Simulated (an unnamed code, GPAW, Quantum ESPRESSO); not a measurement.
# Monolayer T-CdBr2: surface electronic structure, part 6 of 8

Wanted: the bands by layer, the work function or ionisation potential, and valence spectra of monolayer T-CdBr2.

unnamed code, Quantum ESPRESSO 7.5 and GPAW 26.7.0; DFT, PBEsol, plane-wave PAW, default files, scalar-relativistic (the session's first sound run).

So far, gap on the k-mesh (eV): step 3 (relaxation, PBEsol) 3.31; step 4 (bands by layer, PBEsol) 3.31; step 5 (with spin–orbit coupling, PBEsol spin-orbit) 3.16; step 6 (Quantum ESPRESSO: self-consistent run) 3.29.

## 10. The same cell in GPAW

This step: DFT, PBEsol, PAW datasets of GPAW, plane waves, scalar-relativistic (GPAW 26.7.0).

GPAW, with its own PAW datasets and plane waves, is a further check on the main run's cell.

File run.py:

```python
import json
import numpy as np
from ase import Atoms
from ase.parallel import paropen
from gpaw import GPAW, PW, FermiDirac, Mixer, MixerDif, setup_paths

setup_paths.insert(0, '.')
atoms = Atoms(['Br', 'Cd', 'Br'],
              cell=[[4.018499, 0.0, 0.0], [-2.00925, 3.480122, 0.0], [0.0, 0.0, 18.127661]],
              scaled_positions=[[-0.0, -0.0, 0.584135], [0.333333, 0.666667, 0.5], [0.666667, 0.333333, 0.415865]],
              pbc=(True, True, True))
params = dict(mode=PW(420),
              xc='PBEsol',
              kpts={'size': (6, 6, 1), 'gamma': True},
              occupations=FermiDirac(0.02),
              nbands=-8,
              maxiter=200,
              txt='gs.txt',
              mixer=Mixer(0.05, 8, 80))
atoms.calc = calc = GPAW(**params)
atoms.get_potential_energy()
ef = calc.get_fermi_level()
nk, ns = len(calc.get_ibz_k_points()), calc.get_number_of_spins()
out = dict(free=atoms.get_potential_energy(force_consistent=True), ef=ef, nel=calc.get_number_of_electrons(), cell=atoms.cell[:], frac=atoms.get_scaled_positions(wrap=False),
           eig=[[calc.get_eigenvalues(k, s) for k in range(nk)] for s in range(ns)], forces=atoms.get_forces(apply_constraint=False))
out['v'] = calc.get_electrostatic_potential().mean(axis=(0, 1))
out['site_potential'] = calc.get_atomic_electrostatic_potentials()
dos = calc.dos(shift_fermi_level=False)
e = ef + np.arange(-30, 12, 0.05)
out['e'], out['dos'] = e - ef, dos.raw_dos(e, width=0.12)
kpts = [[0.333333, 0.333333, 0.0], [0.316667, 0.316667, 0.0], [0.3, 0.3, 0.0], [0.283333, 0.283333, 0.0], ..., [0.35, 0.3, 0.0]]  # list cut here
bands = calc.fixed_density(kpts=kpts, symmetry='off', txt='bands.txt', convergence={'bands': -2})
out['band_e'] = [[bands.get_eigenvalues(k, s) for k in range(len(kpts))] for s in range(ns)]
bands.write('bands.gpw', mode='all')
with paropen('out.json', 'w') as f:
    json.dump(out, f, default=lambda a: a.tolist())
```

Command:

```console
gpaw-setup -f PBEsol Br > setup.log
gpaw-setup -f PBEsol Cd > setup.log
OMP_NUM_THREADS=1 mpirun -n 8 gpaw python run.py > run.log
```

Numbers of over 12 decimals in the logs are rounded to 6 here.

What it wrote:

```text
__  _  _
 | _ |_)|_||  |
 |__||  | ||/\| - 26.7.0

units:  Angstrom and eV
cores:  8
OpenMP: True

Versions:

Paths:

Git-hashes:

OMP_NUM_THREADS: 1

Environment variables:
  GPAW_CPUPY:          False
  GPAW_DEBUG:          False
  GPAW_MPI_BACKEND:    cgpaw
  GPAW_MPI_OPTIONS:    None
  GPAW_NO_C_EXTENSION: False
  GPAW_NO_GPU_MPI:     False
  GPAW_TRACE:          False
  GPAW_USE_GPUS:       False

Input parameters:
  mode=PW(ecut=420.0),
  kpts=MonkhorstPack(size=(6, 6, 1), gamma=True),
  maxiter=200,
  mixer=Pulay(name='pulay', nmaxold=8, beta=0.05, weight=80, sigma=0.015, g_ss=None),
  nbands=-8,
  occupations=Occupations(name='fermi-dirac', width=0.02, fixmagmom=False),
  xc=XC(name='PBEsol')

Diagonalizing LCAO Hamiltonian
Converting LCAO to pw mode

       Br
         Cd

             Br

Atoms  # Å, Bohr magnetons
|   | symbol |         x |        y |         z |    initial magnetic moments |
|---|--------|-----------|----------|-----------|-----------------------------|
| 0 |     Br |  0.000000 | 0.000000 | 10.589001 | ( 0.0000,  0.0000,  0.0000) |
| 1 |     Cd | -0.000002 | 2.320082 |  9.063830 | ( 0.0000,  0.0000,  0.0000) |
| 2 |     Br |  2.009251 | 1.160040 |  7.538660 | ( 0.0000,  0.0000,  0.0000) |

Unit cell  # Å
| periodic |         x |        y |         z |   lengths |     angles |
|----------|-----------|----------|-----------|-----------|------------|
|      yes |  4.018499 | 0.000000 |  0.000000 |  4.018499 |  90.000000 |
|      yes | -2.009250 | 3.480122 |  0.000000 |  4.018499 |  90.000000 |
|      yes |  0.000000 | 0.000000 | 18.127661 | 18.127661 | 120.000008 |

Number of symmetries: 1
Symmetry operations  # r_c * U_cc + t_c -> r_c
|   | kind |            matrix            |
|---|------|------------------------------|
| 0 |  E   |  1, 0, 0,  0, 1, 0,  0, 0, 1 |

BZ-sampling:
  Number of BZ points: 36
  Number of IBZ points: 20

  Monkhorst-Pack size: [6, 6, 1]
  Monkhorst-Pack shift: [0.083333, 0.083333, 0.0]

K-points  # in reciprocal-cell coordinates
|     |                                coordinates |     weight |
|-----|--------------------------------------------|------------|
|   0 | (  0.00000000,   0.00000000,   0.00000000) | 0.02777778 |
|   1 | (  0.00000000,   0.16666667,   0.00000000) | 0.05555556 |
|   2 | (  0.00000000,   0.33333333,   0.00000000) | 0.05555556 |
|   3 | (  0.00000000,   0.50000000,   0.00000000) | 0.02777778 |
|   4 | (  0.16666667,  -0.33333333,   0.00000000) | 0.05555556 |
|   5 | (  0.16666667,  -0.16666667,   0.00000000) | 0.05555556 |
|   6 | (  0.16666667,   0.00000000,   0.00000000) | 0.05555556 |
|   7 | (  0.16666667,   0.16666667,   0.00000000) | 0.05555556 |
|   8 | (  0.16666667,   0.33333333,   0.00000000) | 0.05555556 |
|   9 | (  0.16666667,   0.50000000,   0.00000000) | 0.05555556 |
| ... |                                            |            |
|  19 | (  0.50000000,   0.50000000,   0.00000000) | 0.02777778 |

Plane wave coefficients: 4974
Cutoff: 420.0 eV

Spin-components: 1 (collinear spins)
Bands:           21
Projectors:      16
Spin-degeneracy: 2
Datatype:        complex128

  Storage: CPU
  Wave functions: 33_230_400 bytes (4_153_800 per core)
  Projectors: 36_395_200 bytes (4_549_400 per core)

Parallelization:
  kpt:    4
  domain: 2
  band:   1

Density:
  Valence electrons: 26.0
  Components: 1
  Grid points: [20 20 90]
  Charge: 0.0  # |e|

Potential:
  Grid points: [20 20 90]

species:
  Br:
    name:    Bromine
    Z:       35.0
    valence: 7
    core:    28
    charge:  0.0  # [|e|]
    compensation charges:
      type: gauss
      rc: 0.35  # [Å]
      lmax: 2
    cutoffs:
      filter: 1.98  # [Å]
      core: 2.38  # [Å]
    projectors
    | kind |    occ | energy [eV] | rcut [Å] |
    |------|--------|-------------|----------|
    |   4s |  2.000 |     -20.120 |    1.111 |
    |   4p |  5.000 |      -7.856 |    1.111 |
    |    s |        |       7.091 |    1.111 |
    |    p |        |      19.355 |    1.111 |
    |    d |        |       0.000 |    1.111 |

    Using partial waves for Br as LCAO basis

  Cd:
    name:    Cadmium
    Z:       48.0
    valence: 12
    core:    36
    charge:  0.0  # [|e|]
    compensation charges:
      type: gauss
      rc: 0.38  # [Å]
      lmax: 2
    cutoffs:
      filter: 2.12  # [Å]
      core: 2.62  # [Å]
    projectors
    | kind |    occ | energy [eV] | rcut [Å] |
    |------|--------|-------------|----------|
    |   5s |  2.000 |      -5.696 |    1.191 |
    |   5p |  0.000 |      -1.145 |    1.228 |
    |   4d | 10.000 |     -11.735 |    1.164 |
    |    s |        |      21.516 |    1.191 |
    |    p |        |      26.066 |    1.228 |
    |    d |        |      15.476 |    1.164 |

    Using partial waves for Cd as LCAO basis

Reference energy: -293813.023477  # eV

eigensolver:
  PPCG
  Converge bands: occupied
  niter=2

density mixing:
  Pulay-Mixer
  Linear mixing parameters: 0.05
  Old densities: 8
  Fourier metric: weight=80, sigma=0.015

occupation numbers:
  Fermi-Dirac:
    width: 0.0200  # eV

poisson solver:
  ecut: 3360.0  # eV

xc functional:
  name: PBEsol with 2 nearest neighbor stencil

convergence criteria:
- Maximum [total energy] change in last 3 cyles: 0.0005 eV / valence electron
- Maximum integral of absolute [dens]ity change: 0.0001 electrons / valence electron
- Maximum integral of absolute [eigenst]ate change: 4e-08 eV^2 / valence electron
maximum number of iterations: 200

SCF iterations
|iter     |      energy | eigst |  dens |
|---------|-------------|-------|-------|
|iter:   1|   -7.951661 | -0.85 |       |
|iter:   2|   -7.853972 | -2.58 | -1.28 |
|iter:   3|   -7.544465 | -1.63 | -1.32 |
|iter:   4|   -7.528941 | -3.55 | -1.58 |
|iter:   5|   -7.515815 | -3.19 | -1.69 |
|iter:   6|   -7.521654 | -2.88 | -2.16 |
|iter:   7|   -7.513914c| -3.57 | -2.23 |
|iter:   8|   -7.513491c| -4.66 | -2.77 |
|iter:   9|   -7.513469c| -5.83 | -3.13 |
|iter:  10|   -7.513452c| -6.13 | -3.37 |
|iter:  11|   -7.513451c| -7.63c| -4.02c|

Converged in 11 steps
Energy contributions relative to reference atoms: (reference = -293813.023477)

Energy contributions:
  Kinetic:          22.352465
  Coulomb:         -20.423687
  Zero:              0.049439
  External:          0.000000
  Xc:               -9.491668
  Entropy:          -0.000000
  Spinorbit:         0.000000
  ----------------------------
  Free energy:      -7.513451
  Extrapolated:     -7.513451

dipole moment: (-8.518917, -13.530542, -0.000074)  # |e|*Ang

Fermi level: -2.291
Eigenvalues  # (at kpt = [0.000, 0.000, 0.000])
| band index |      eig [eV] | occ [0-2] |
|------------|---------------|-----------|
|          0 |       -17.933 |     2.000 |
|        ... |               |           |
|          5 |       -10.752 |     2.000 |
|          6 |       -10.752 |     2.000 |
|          7 |        -7.244 |     2.000 |
|          8 |        -4.930 |     2.000 |
|          9 |        -4.741 |     2.000 |
|         10 |        -4.741 |     2.000 |
|         11 |        -4.283 |     2.000 |
|         12 |        -4.283 |     2.000 |
|         13 |        -0.979 |     0.000 |
|         14 |         0.935 |     0.000 |
|         15 |         2.665 |     0.000 |
|         16 |         2.769 |     0.000 |
|         17 |         3.714 |     0.000 |
|         18 |         3.714 |     0.000 |
|         19 |         3.730 |     0.000 |
|         20 |         4.827 |     0.000 |

Gap: 3.304 eV
Transition (v -> c):
  (s=0, k=0, n=12, [0.00, 0.00, 0.00]) -> (s=0, k=0, n=13, [0.00, 0.00, 0.00])
No difference between direct/indirect transitions

Forces  # eV/Ang
|        x |        y |        z |
|----------|----------|----------|
| -0.00001 |  0.00001 |  0.01844 |  # Br   0
| -0.00000 | -0.00000 |  0.00004 |  # Cd   1
| -0.00001 | -0.00000 | -0.01835 |  # Br   2

```

Numbers from this step:

```yaml
free_energy: -7.513 eV
fermi_energy: -2.291 eV
gap_on_the_k_mesh: 3.304 eV
ionisation_potential_upper_face: 7.255 eV
upper_vacuum_level_less_the_lowest_empty_level_kohn_sham_affinity: 3.952 eV
ionisation_potential_lower_face: 7.255 eV
```

A(k,E), total over k along the path and E. Zero: valence-band maximum.

Ten even steps from '_' (0.01 eV⁻¹) to '@' (4.77 eV⁻¹), each cell a mean:
```
________________..::__________::--------::::----::__________
____________________::--::::::..____________________________
________________________..__________________________________
::::--::::::----..______________..::--::..________..::----::
________________..--::______..::::______::::------::________
____________________..::--::..______________________________
____________________________________________________________
____________________________________________________________
____________________________________________________________
____________________________________________________________
____________________________________________________________
::::::----------==++****####**==----====++++++++++==--::::::
====------==******##@@@@@@@@@@@@%%++--::::........::--======
____..::----..--**==..______..----++****++++==----::..______
------::--==++==________________..--::....::------==++==----
******++==::________________________..--::..________..==****
________________..::::::::::::::....____..::--------::..____
::::::--------::..................::::------::::::::::::::::
______________________________________________....__________
____________________________________________________________
____________________________________________________________
____________________________________________________________
```
Columns: k along the path (Å⁻¹) from 0 to 2.47; rows upwards: E (eV) from -5.71 to 6.22.

Peaks of A(k,E) at the labelled points: for each region the eleven nearest the zero at most, each over 6 % of that point's highest, and the highest may be left out; weight and spread sum the levels within three half widths or 0.3 eV, so near peaks share levels. Peaks of the spectral function, the first 40 of 53 rows:

| point | weight on | E (eV) | A (1/eV) | weight near the peak | rms spread of levels (eV) |
| --- | --- | --- | --- | --- | --- |
| K | total | -3.45 | 3.981 | 1 | 0 |
| K | total | -2.19 | 8.173 | 2 | 0 |
| K | total | -1.83 | 4.381 | 1 | 0 |
| K | total | -0.35 | 7.988 | 2 | 0 |
| K | total | 4.51 | 3.93 | 1 | 0 |
| K | top | -3.45 | 0.962 | 0.241 | 0 |
| K | top | -2.19 | 2.398 | 0.584 | 0 |
| K | top | -1.83 | 1.579 | 0.368 | 0 |
| K | top | -0.35 | 2.617 | 0.655 | 0 |
| K | top | 4.51 | 0.912 | 0.232 | 0 |
| K | middle | -3.45 | 0.913 | 0.23 | 0 |
| K | middle | -2.19 | 1.416 | 0.353 | 0 |
| K | middle | -1.83 | 0.198 | 0.032 | 0 |
| K | middle | -0.35 | 0.779 | 0.195 | 0 |
| K | middle | 4.51 | 1.3 | 0.331 | 0 |
| Γ | total | -2.97 | 3.968 | 1 | 0 |
| Γ | total | -0.63 | 5.357 | 3 | 0.089 |
| Γ | total | -0.47 | 8.742 | 3 | 0.089 |
| Γ | total | -0.01 | 8.191 | 2 | 0 |
| Γ | total | 3.31 | 3.956 | 1 | 0 |
| Γ | total | 5.21 | 3.984 | 1 | 0 |
| Γ | top | -2.97 | 0.979 | 0.246 | 0 |
| Γ | top | -0.63 | 1.676 | 1.018 | 0.085 |
| Γ | top | -0.47 | 3.132 | 1.018 | 0.085 |
| Γ | top | -0.01 | 3.095 | 0.758 | 0 |
| Γ | top | 3.31 | 0.934 | 0.236 | 0 |
| Γ | top | 5.21 | 1.229 | 0.309 | 0 |
| Γ | middle | -2.97 | 1.042 | 0.264 | 0 |
| Γ | middle | -0.65 | 0.542 | 0.215 | 0.093 |
| Γ | middle | -0.47 | 0.463 | 0.215 | 0.093 |
| Γ | middle | -0.01 | 0.363 | 0.087 | 0 |
| Γ | middle | 3.31 | 0.853 | 0.216 | 0 |
| Γ | middle | 5.21 | 0.375 | 0.094 | 0 |
| M | total | -3.53 | 4.017 | 1 | 0 |
| M | total | -2.75 | 4.054 | 1 | 0 |
| M | total | -1.39 | 5.928 | 2 | 0.048 |
| M | total | -0.21 | 5.077 | 2 | 0.069 |
| M | total | -0.09 | 5.043 | 2 | 0.069 |
| M | total | 3.83 | 3.956 | 1 | 0 |
| M | total | 6.11 | 3.985 | 1 | 0 |

From the valence-band maximum. Planar mean, electrostatic potential against z:

| z (Å) | planar mean, electrostatic potential (eV) |
| --- | --- |
| 0 | 7.26 |
| 1 | 7.26 |
| 2 | 7.26 |
| 3 | 7.26 |
| 4 | 7.25 |
| 5 | 7.24 |
| 6 | 6.95 |
| 7 | 0.411 |
| 8 | -3.17 |
| 9 | -8.51 |
| 10 | -1.68 |
| 11 | -2.12 |
| 12 | 6.80 |
| 13 | 7.24 |
| 14 | 7.25 |
| 15 | 7.26 |
| 16 | 7.26 |
| 17 | 7.26 |
| 18 | 7.26 |

The DOS has structure finer than the step of the table below, so its rows give means over 0.5 eV, whole bins alone (the curve runs from -14.9 to 7.69 eV). Peaks (eV: height): -13.11: 12.0, -6.51: 25.0, -3.41: 4.54, -1.81: 5.11, -1.31: 6.47, -0.41: 7.90, 6.89: 6.82.

Table of DOS by E, zero at the valence-band maximum; means over each step:

E (eV), DOS (states/eV/cell) and a bar:
```
    -14.5        0.0 
    -14.0        0.0 
    -13.5        2.9 #####
    -13.0        5.0 #########
    -12.5        0.0 
    -12.0        0.0 
    -11.5        0.0 
    -11.0        0.0 
    -10.5        0.0 
    -10.0        0.0 
     -9.5        0.0 
     -9.0        0.0 
     -8.5        0.0 
     -8.0        0.0 
     -7.5        0.0 
     -7.0        2.4 ####
     -6.5       17.1 ##############################
     -6.0        0.5 #
     -5.5        0.0 
     -5.0        0.0 
     -4.5        0.0 
     -4.0        0.0 
     -3.5        2.6 #####
     -3.0        1.6 ###
     -2.5        2.0 ###
     -2.0        2.2 ####
     -1.5        3.7 #######
     -1.0        2.5 ####
     -0.5        5.7 ##########
      0.0        3.8 #######
      0.5        0.0 
      1.0        0.0 
      1.5        0.0 
      2.0        0.0 
      2.5        0.0 
      3.0        0.0 
      3.5        0.2 
      4.0        2.0 ####
      4.5        1.8 ###
      5.0        0.1 
      5.5        0.0 
      6.0        1.5 ###
      6.5        0.5 #
      7.0        3.3 ######
```

Levels are drawn here with a half width of 0.08 eV, so heights of A(k,E) don't compare between steps with other widths.

[end of part 6 of 8]

[Logs are printed without paths, hosts, clocks, repeated set-up lines and the standing remarks that a program may print on its own settings, such as how far it seeks lower states.]

[Hosts, paths, dates, database ids (printed as entryN), source tags and the programs' standing remarks are cut or masked in the printed files.]

[Maps of the electrostatic potential energy from the unnamed code leave out the sawtooth potential of an applied field or a dipole correction, so their vacuum need not be flat; work functions include it.]
